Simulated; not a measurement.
## YF3 (Pnma): relaxation for a chemical potential

Aim: the relaxed structure and energy per atom of YF3 (Pnma), a reference for formation energies.

Program: an electronic-structure code. Level of theory: plane-wave PAW DFT, PBEsol; relaxation of a reference phase for chemical potentials; PAW set soft_1. Results are calculated unless marked as measured.

The experiments to compare with:

For YF3, orthorhombic beta-YF3 type (crystal from fluorinated melt, 293 K), “Lanthanide Contraction in LnF3 (Ln = Ce-Lu) and Its Chemical and Structural Consequences: Part 1: Location of YF3 in the LnF3 Series According to Its Chemical and Structural Characteristics” (2023, pmc:10707193) gives, by X-ray diffraction: lattice constant a (a in Pnma setting) 6.3666 ± 0.0002 Å; lattice constant b (b in Pnma setting) 6.8579 ± 0.0003 Å; lattice constant c (c in Pnma setting) 4.3927 ± 0.0001 Å.

## Step 1: Set-up

Symmetry: Pnma, No. 62, orthorhombic system. Conventional cell: a = 6.388 Å, b = 6.856 Å, c = 4.355 Å, α = 90.00°, β = 90.00°, γ = 90.00°. Y has 9 F at 2.29 to 2.48 Å nearest. Nearest to F lie 3 Y at 2.29 to 2.30 Å. F has 3 Y at 2.30 to 2.48 Å nearest. Farther neighbours and most contacts between anions are not listed.

Coordinates:

```xyz
16
Lattice="6.3882 0.0000 0.0000 0.0000 6.8562 0.0000 0.0000 0.0000 4.3554" Properties=species:S:1:pos:R:3 pbc="T T T"
Y     4.0298    5.1421    4.0797
Y     5.5524    1.7140    1.9020
Y     0.8358    5.1421    2.4534
Y     2.3583    1.7140    0.2757
F     1.0575    2.9966    1.6610
F     2.1366    3.8596    3.8387
F     4.2516    0.4315    0.5167
F     5.3307    6.4247    2.6944
F     3.3336    1.7140    2.5522
F     6.2487    5.1421    0.3745
F     0.1395    1.7140    3.9809
F     3.0546    5.1421    1.8032
F     1.0575    0.4315    1.6610
F     2.1366    6.4247    3.8387
F     4.2516    2.9966    0.5167
F     5.3307    3.8596    2.6944
```

## Step 2: Reference phase

Cell and atoms are relaxed together, until forces and stress fall under their thresholds.

File pbesol/input.yaml:

```yaml
crystal:
  lattice:
    - [6.3881841, 0.0, 0.0]
    - [0.0, 6.8561961, 0.0]
    - [0.0, 0.0, 4.3553998]
  atoms:
    - { symbol: "Y", position: [0.63082763, 0.75, 0.93669724] }
    - { symbol: "Y", position: [0.86917237, 0.25, 0.43669724] }
    - { symbol: "Y", position: [0.13082763, 0.75, 0.56330276] }
    - { symbol: "Y", position: [0.36917237, 0.25, 0.06330276] }
    - { symbol: F, position: [0.16554485, 0.43706078, 0.38135667] }
    - { symbol: F, position: [0.33445515, 0.56293922, 0.88135667] }
    - { symbol: F, position: [0.66554485, 0.06293922, 0.11864333] }
    - { symbol: F, position: [0.83445515, 0.93706078, 0.61864333] }
    - { symbol: F, position: [0.52183381, 0.25, 0.58597858] }
    - { symbol: F, position: [0.97816619, 0.75, 0.08597858] }
    - { symbol: F, position: [0.02183381, 0.25, 0.91402142] }
    - { symbol: F, position: [0.47816619, 0.75, 0.41402142] }
    - { symbol: F, position: [0.16554485, 0.06293922, 0.38135667] }
    - { symbol: F, position: [0.33445515, 0.93706078, 0.88135667] }
    - { symbol: F, position: [0.66554485, 0.43706078, 0.11864333] }
    - { symbol: F, position: [0.83445515, 0.56293922, 0.61864333] }
basis:
  ecutwfc: 420
  xc_grid: 2
hamiltonian:
  xc: pbesol
  pseudopotentials: { kind: paw, paw: { folder: soft_1 }, xc_functional: pbe }
kpoints:
  mp_grid: { grid: [4, 4, 6] }
scf:
  occupations: { method: fermi_dirac, width: 0.01 }
  max_iter: 150
output:
  forces: true
  stress: true
relax:
  f_tol: 0.01
  max_steps: 60
  cell: {}
checkpoint:
  write: "../pbesol.run"
  compress: false
  write_wavefunctions: false
  write_every: 100000
```

Started as:

```bash
$ dft run input.yaml --threads 8 --pin off --max-ram 15073MiB --backend cpu --events-out ev --progress --plain --runs-dir out
```

Numbers of over 12 decimals in the logs are rounded to 6 here.

Log:

```text
[... repeated set-up lines and file paths are left out, and long positions are rounded to six places ...]
Engine: dft, aarch64-unknown-linux-gnu
Pseudopotentials: kind: paw
Pseudopotential: Y, paw, valence charge 11, recommended cutoff 420 eV (normal), soft_1/Y.paw
Pseudopotential: F, paw, valence charge 7, recommended cutoff 420 eV (normal), soft_1/F.paw
Functional definition: PBEsol
  exchange = pbesol_x
  correlation = pbesol_c
Crystal: 16 atoms, lattice volume = 190.761 Å³
Basis set: ecut = 420 eV, 3721 PW (Γ), exchange–correlation on 90×96×60 points (8 copies of the dense FFT grid, shifted against one another)
Bands: 80, of which v1, the nominal top of the filled ones, is band 64 counted from 1 (63 counted from 0)
Symmetry: 8 space group operations
Space group: Pnma (ITA 62), of the structure as read, at distance tolerance 5.8e-5 Å
k-points: 36 of 96
Non-local potential: Y, projectors of the file, l = 0: 3, l = 1: 2, l = 2: 2, l = 3: 1
Non-local potential: F, projectors of the file, l = 0: 2, l = 1: 2, l = 2: 1
PAW form: soft (Blöchl's): semilocal exchange-correlation on the pseudo side does not see the compensation charge
PAW frozen core: Y, regenerated for the run's functional, and the local potential with it (the file was generated under x = pbe(κ = 0.804, μ = 0.219515), c = pbe(β = 0.066725))
PAW frozen core: F, regenerated for the run's functional, and the local potential with it (the file was generated under x = pbe(κ = 0.804, μ = 0.219515), c = pbe(β = 0.066725))
PAW one-centre angular grid: Y, 590 points (default); XC on 64 Gauss nodes
PAW one-centre angular grid: F, 110 points (default); XC on 64 Gauss nodes
Initial density: superposition of atomic densities (chi_scale 0.1, normalization cell, long waves kept (reshape's long-wave potential 0.00 eV rms))
Initial wavefunctions: pseudopotential atomic-orbital guess
Functional: x = pbesol(κ = 0.804, μ = 0.123457), c = pbesol(β = 0.046)
SCF iter   1: F=—  HF=-24824.217123 eV  |F-HF|=—  |Δ(HF+E_count)|=         —  Δρ=1.06e-1  dr2=1.94e1  ethr=3.10e-3  ⟨swp⟩=5.9  Hψ=9895  notcnv=0  defer=33
preconditioner: auto → Resta (q_TF=auto, 2.553 Å⁻¹)  ε∞=4.4  [insulator: Δε(μ)=5.119 eV  Ē_g=16.060 eV  σ=0.010 eV  W_gap=1.00  n_scr=54 (ndim 8)  ℏωp=29.5 eV  f_vac=0.000  D(μ)=0.00/eV (n_scr^D=0)  ε∞_Penn≈4.4]
SCF iter   2: F=—  HF=-24819.289812 eV  |F-HF|=—  |Δ(HF+E_count)|=    4.93e0  Δρ=3.49e-2  dr2=2.34e0  ethr=3.10e-3  ⟨swp⟩=3.0  Hψ=6075  notcnv=0  defer=327
SCF iter   3: F=—  HF=-24818.827760 eV  |F-HF|=—  |Δ(HF+E_count)|=   4.62e-1  Δρ=1.51e-2  dr2=7.24e-1  ethr=1.83e-3  ⟨swp⟩=2.9  Hψ=4938  notcnv=0  defer=327
SCF iter   4: F=—  HF=-24818.658950 eV  |F-HF|=—  |Δ(HF+E_count)|=   1.69e-1  Δρ=4.13e-3  dr2=3.38e-2  ethr=5.66e-4  ⟨swp⟩=3.0  Hψ=5356  notcnv=0  defer=327
SCF iter   5: F=—  HF=-24818.668245 eV  |F-HF|=—  |Δ(HF+E_count)|=   9.29e-3  Δρ=2.77e-3  dr2=8.80e-3  ethr=2.64e-5  ⟨swp⟩=2.7  Hψ=4812  notcnv=0  defer=327
SCF iter   6: F=—  HF=-24818.666958 eV  |F-HF|=—  |Δ(HF+E_count)|=   1.29e-3  Δρ=6.49e-4  dr2=5.75e-4  ethr=6.88e-6  ⟨swp⟩=2.5  Hψ=4729  notcnv=0  defer=327
SCF iter   7: F=—  HF=-24818.667488 eV  |F-HF|=—  |Δ(HF+E_count)|=   5.30e-4  Δρ=1.26e-4  dr2=3.52e-5  ethr=4.49e-7  ⟨swp⟩=2.0  Hψ=5346  notcnv=0  defer=327
SCF iter   8: F=—  HF=-24818.667349 eV  |F-HF|=—  |Δ(HF+E_count)|=   1.39e-4  Δρ=3.47e-5  dr2=2.65e-6  ethr=2.75e-8  ⟨swp⟩=2.1  Hψ=4105  notcnv=0  defer=327
SCF iter   9: F=-24818.667351 eV  HF=-24818.667351 eV  |F-HF|=3.32e-8  |Δ(HF+E_count)|=   1.64e-6  Δρ=5.21e-6  dr2=5.42e-8  ethr=7.81e-11  ⟨swp⟩=3.0  Hψ=11993  notcnv=0
SCF 1 converged in 9 iterations: F = -24818.667351 eV  dr2 = 5.42e-8
  greatest PAW one-centre occupation: 0.993 electrons in one spin orbital (limit 2), on the Y atom at site 3 (counted from 0), in its partial waves of l = 0
relax step   1: F+E_penalty+E_count = -24818.66735088 eV  Δ(F+E_penalty+E_count) = +0.000e0 eV  max|allowed force component| = 4.696e-2 eV/Å  Δτ_max = 0.0000 Å  P = -1.504 GPa  Ω = 190.761 Å³  (9 SCF iters, dr2 threshold 1.00e-7 eV, accepted)
[... the SCF cycles and remarks between the steps are left out from here to the last step ...]
relax step   2: F+E_penalty+E_count = -24818.68425797 eV  Δ(F+E_penalty+E_count) = -1.691e-2 eV  max|allowed force component| = 1.237e-2 eV/Å  Δτ_max = 0.0036 Å  P = +0.330 GPa  Ω = 188.435 Å³  energy of the carried Pulay correction = +6.564e-3 eV  (5 SCF iters, dr2 threshold 1.60e-6 eV, accepted)
relax step   3: F+E_penalty+E_count = -24818.68394834 eV  Δ(F+E_penalty+E_count) = +3.096e-4 eV  max|allowed force component| = 1.176e-2 eV/Å  Δτ_max = 0.0027 Å  P = +0.039 GPa  Ω = 188.856 Å³  energy of the carried Pulay correction = +5.370e-3 eV  (5 SCF iters, dr2 threshold 4.13e-7 eV, accepted)
relax step   4: F+E_penalty+E_count = -24818.68383035 eV  Δ(F+E_penalty+E_count) = +1.180e-4 eV  max|allowed force component| = 9.341e-3 eV/Å  Δτ_max = 0.0144 Å  P = +0.008 GPa  Ω = 189.232 Å³  energy of the carried Pulay correction = +4.305e-3 eV  (6 SCF iters, dr2 threshold 3.70e-8 eV, accepted)
relax step   5: F+E_penalty+E_count = -24818.68402969 eV  Δ(F+E_penalty+E_count) = -1.993e-4 eV  max|allowed force component| = 3.232e-3 eV/Å  Δτ_max = 0.0022 Å  P = +0.002 GPa  Ω = 189.232 Å³  energy of the carried Pulay correction = +4.307e-3 eV  (5 SCF iters, dr2 threshold 5.94e-8 eV, accepted)
relax step   6: F+E_penalty+E_count = -24818.68412029 eV  Δ(F+E_penalty+E_count) = -9.060e-5 eV  max|allowed force component| = 3.421e-4 eV/Å  Δτ_max = 0.0009 Å  P = +0.000 GPa  Ω = 189.212 Å³  energy of the carried Pulay correction = +4.363e-3 eV  (5 SCF iters, dr2 threshold 1.05e-8 eV, accepted)
relax step   7: F+E_penalty+E_count = -24818.68004289 eV  Δ(F+E_penalty+E_count) = +4.077e-3 eV  max|allowed force component| = 3.246e-4 eV/Å  Δτ_max = 0.0000 Å  P = -0.047 GPa  Ω = 189.212 Å³  stress off target by 9.40e-2 GPa  SCF on the basis re-selected at this cell (its energy is not comparable with the rows above)  (5 SCF iters)
relax step   8: F+E_penalty+E_count = -24818.68014526 eV  Δ(F+E_penalty+E_count) = -1.024e-4 eV  max|allowed force component| = 1.924e-3 eV/Å  Δτ_max = 0.0012 Å  P = -0.001 GPa  Ω = 189.183 Å³  energy of the carried Pulay correction = +6.471e-5 eV  (5 SCF iters, dr2 threshold 2.21e-8 eV, accepted)
iter 1 solved again at ethr=1.93e-8 eV; its pass at ethr=3.10e-3 eV (dr2=2.48e-5 eV) is discarded
SCF iter   1: F=—  HF=-24818.680335 eV  |F-HF|=—  |Δ(HF+E_count)|=         —  Δρ=8.72e-6  dr2=2.11e-8  ethr=1.93e-8  ⟨swp⟩=4.0  Hψ=20136  notcnv=0
SCF iter   2: F=—  HF=-24818.680099 eV  |F-HF|=—  |Δ(HF+E_count)|=   2.35e-4  Δρ=4.33e-6  dr2=5.11e-9  ethr=1.65e-11  ⟨swp⟩=3.0  Hψ=5496  notcnv=0
SCF iter   3: F=—  HF=-24818.680100 eV  |F-HF|=—  |Δ(HF+E_count)|=   7.41e-8  Δρ=1.40e-6  dr2=1.03e-9  ethr=3.99e-12  ⟨swp⟩=2.0  Hψ=4176  notcnv=0
SCF iter   4: F=-24818.680100 eV  HF=-24818.680100 eV  |F-HF|=5.82e-11  |Δ(HF+E_count)|=   6.52e-9  Δρ=2.93e-7  dr2=8.55e-11  ethr=1.00e-12  ⟨swp⟩=3.0  Hψ=9860  notcnv=0
SCF 9 converged in 4 iterations: F = -24818.680100 eV  dr2 = 8.55e-11
relax step   9: F+E_penalty+E_count = -24818.68009958 eV  Δ(F+E_penalty+E_count) = +4.568e-5 eV  max|allowed force component| = 1.930e-3 eV/Å  Δτ_max = 0.0000 Å  P = -0.001 GPa  Ω = 189.183 Å³  stress off target by 8.66e-3 GPa  SCF on the basis re-selected at this cell (its energy is not comparable with the rows above)  (4 SCF iters)
basis re-selected at this cell: Δ(F+E_penalty+E_count) = +4.568e-5 eV, ΔP = -0.000 GPa vs the last step (what re-selecting the basis moved, of the pressure what is left beyond the Pulay correction that the steps carried, after the strain that the cell walked [...]
SCF converged after 4 iterations
Free energy (F): -24818.680100 eV
Harris-Foulkes:  -24818.680100 eV  (|F-HF|=5.82e-11)
Internal energy: -24818.680100 eV  (E = F + TS)
E sigma→0 (E₀):  -24818.680100 eV
Fermi energy:    9.516629 eV
--- Per-component energies (eV) ---
  E_band       = -635.950974
  E_kinetic    = 3639.263258
  E_local      = -8166.787941  (includes V_loc(G=0)·N_el)
  E_nonlocal   = 1156.828768
  E_hartree    = 2883.767557
  E_xc         = -1628.001000
  E_vxc        = -2006.061542  (∫ρ·V_xc dr)
  E_paw        = -13430.492142  (= ΣΔE_a)
  E_vpaw       = -1026.737232  (= ΣTr[D̂ρ^β])
  E_aug_tail   = 0.008508  (compensation charges beyond the density's cutoff)
  E_ewald      = -9274.371514
  E_core_change = 1.104405  (= ΣΔE_core)
  E_smearing   = -0.000000  (= −TS)
  E_closure    = -0.000000  (closes the sum)
  Σ components = -24818.680100   (vs F -24818.680100, Δ=0.00e0)
--- Forces (eV/Å), atoms counted from 1 ---
  atom   1  Y      0.00140158     0.00000000    -0.00006019
  atom   2  Y     -0.00140158     0.00000000    -0.00006019
  atom   3  Y      0.00140158     0.00000000     0.00006019
  atom   4  Y     -0.00140158     0.00000000     0.00006019
  atom   5  F     -0.00089642    -0.00053635     0.00002491
  atom   6  F      0.00089642     0.00053635     0.00002491
  atom   7  F     -0.00089642     0.00053635    -0.00002491
  atom   8  F      0.00089642    -0.00053635    -0.00002491
  atom   9  F      0.00192981     0.00000000    -0.00025358
  atom  10  F     -0.00192981     0.00000000    -0.00025358
  atom  11  F      0.00192981     0.00000000     0.00025358
  atom  12  F     -0.00192981    -0.00000000     0.00025358
  atom  13  F     -0.00089642     0.00053635     0.00002491
  atom  14  F      0.00089642    -0.00053635     0.00002491
  atom  15  F     -0.00089642    -0.00053635    -0.00002491
  atom  16  F      0.00089642     0.00053635    -0.00002491
  max |Σ_I F_I| component: 5.42e-19 eV/Å
--- Stress (GPa, compression-positive) ---
        0.000275       0.000000       0.000000
        0.000000      -0.008662       0.000000
        0.000000       0.000000       0.003895
  P = ⅓ Tr σ = -0.0015 GPa (-0.015 kbar)
--- Relaxed structure (7 steps of the walk, 7 accepted, 2 SCFs on fresh bases) ---
  F+E_penalty+E_count = -24818.68009958 eV   max|allowed force component| = 1.930e-3 eV/Å   (the final SCF, on the basis selected at the relaxed cell)
  cell:  # Å, volume = 189.1825 Å³
    - [6.330083, 0.0, 0.0]
    - [0.0, 6.839752, 0.0]
    - [0.0, 0.0, 4.369496]
  atoms:
    - { symbol: Y, position: [0.630899, 0.750000, 0.938700] }
    - { symbol: Y, position: [0.869101, 0.25, 0.438700] }
    - { symbol: Y, position: [0.130899, 0.750000, 0.561300] }
    - { symbol: Y, position: [0.369101, 0.25, 0.061300] }
    - { symbol: F, position: [0.165078, 0.436864, 0.377945] }
    - { symbol: F, position: [0.334922, 0.563136, 0.877945] }
    - { symbol: F, position: [0.665078, 0.063136, 0.122055] }
    - { symbol: F, position: [0.834922, 0.936864, 0.622055] }
    - { symbol: F, position: [0.523066, 0.25, 0.589457] }
    - { symbol: F, position: [0.976934, 0.750000, 0.089457] }
    - { symbol: F, position: [0.023066, 0.25, 0.910543] }
    - { symbol: F, position: [0.476934, 0.750000, 0.410543] }
    - { symbol: F, position: [0.165078, 0.063136, 0.377945] }
    - { symbol: F, position: [0.334922, 0.936864, 0.877945] }
    - { symbol: F, position: [0.665078, 0.436864, 0.122055] }
    - { symbol: F, position: [0.834922, 0.563136, 0.622055] }
```

The job ended after 43 s (8 threads of Arm Neoverse V1, shared host; peak memory 1.1 GiB).

Relaxation path:

```tsv
step	energy less that of the first step (eV)	largest force component (eV/Å)	pressure (GPa)	volume (Å³)
1	0.0000	0.0470	-1.50	190.76
2	-0.0169	0.0124	0.33	188.44
3	-0.0166	0.0118	0.04	188.86
4	-0.0165	0.0093	0.01	189.23
5	-0.0167	0.0032	0.00	189.23
6	-0.0168	0.0003	0.00	189.21
7	-0.0127	0.0003	-0.05	189.21
8	-0.0128	0.0019	0.00	189.18
9*	-0.0127	0.0019	0.00	189.18
```

Relaxation steps marked * repeat the geometry before them on a plane-wave basis chosen anew for their cell, so energy and pressure can jump there. The log counts 2 steps on a newly chosen plane-wave basis, not all of them marked here; energy and pressure can jump at such steps.

The run keeps the 8 symmetry operations that it works with, so distortions that break them were not tested.

```tsv
conventional cell, symmetrised	before	after	change
a (Å)	6.388	6.330	-0.9 %
b (Å)	6.856	6.840	-0.2 %
c (Å)	4.355	4.369	+0.3 %
volume (Å³/atom)	11.92	11.82	-0.8 %
```

The atoms that moved most (Å, as changes of fractional coordinates times the final cell):

```tsv
atom	dx	dy	dz	length
F9	0.008	0.000	0.015	0.017
F11	0.008	0.000	-0.015	0.017
F10	-0.008	0.000	0.015	0.017
F12	-0.008	0.000	-0.015	0.017
F5	-0.003	-0.001	-0.015	0.015
F15	-0.003	-0.001	0.015	0.015
F13	-0.003	0.001	-0.015	0.015
F7	-0.003	0.001	0.015	0.015
```

The relaxed structure:

```xyz
16
Lattice="6.3301 0.0000 0.0000 0.0000 6.8398 0.0000 0.0000 0.0000 4.3695" Properties=species:S:1:pos:R:3 pbc="T T T"
Y     3.9936    5.1298    4.1016
Y     5.5015    1.7099    1.9169
Y     0.8286    5.1298    2.4526
Y     2.3364    1.7099    0.2678
F     1.0450    2.9880    1.6514
F     2.1201    3.8517    3.8362
F     4.2100    0.4318    0.5333
F     5.2851    6.4079    2.7181
F     3.3111    1.7099    2.5756
F     6.1841    5.1298    0.3909
F     0.1460    1.7099    3.9786
F     3.0190    5.1298    1.7939
F     1.0450    0.4318    1.6514
F     2.1201    6.4079    3.8362
F     4.2100    2.9880    0.5333
F     5.2851    3.8517    2.7181
```

Numbers from this step:

- energy per atom on the program's zero: -1551.1675 eV

The relaxation ends with a largest force component of 0.0019 eV/Å and a pressure of 0.00 GPa.

## Step 3: Results

```
formation energy from Y (hcp) and F (F2 molecule) : -4.157 eV/atom
volume per atom, start and end                    : 11.92 and 11.82 Å³
cell vectors at the end, lengths                  : 6.330, 6.840, 4.369 Å
```

What this shows: The cell shrank by 0.8 % in volume. From the first step to the last the energy fell by 0.013 eV, across changes of basis, and the largest move was 0.017 Å (F9 and 3 other atoms alike). The energy per atom is on the program's own zero and has a meaning only in differences between runs alike.

Computed beside measured:

| quantity | measured | PBEsol |
| --- | --- | --- |
| lattice constant a (Å) | 6.3666 | 6.330 (-0.6 %) |
| lattice constant b (Å) | 6.8579 | 6.840 (-0.3 %) |
| lattice constant c (Å) | 4.3927 | 4.369 (-0.5 %) |

Measured values from pmc:10707193 (2023).

**Verdict.** The lattice constant a is off by -0.6 %: good agreement. The lattice constant b is off by -0.3 %: good agreement. The lattice constant c is off by -0.5 %: good agreement. The grades are ours: good and fair within 0.7 and 1.5 % for the lattice constant a, 0.7 and 1.5 % for the lattice constant b and 0.8 and 2 % for the lattice constant c. Zero-point motion and thermal expansion (measured at up to 293 K) are not in the computed lattice constants.

[Logs are printed without paths, hosts, clocks, repeated set-up lines and the standing remarks that a program may print on its own settings, such as how far it seeks lower states.]

[Elemental Th, Pa, Ac and Ra were run at their measured lattice, without relaxation.]

[Hosts, paths, dates, database ids (printed as entryN), source tags and the programs' standing remarks are cut or masked in the printed files.]
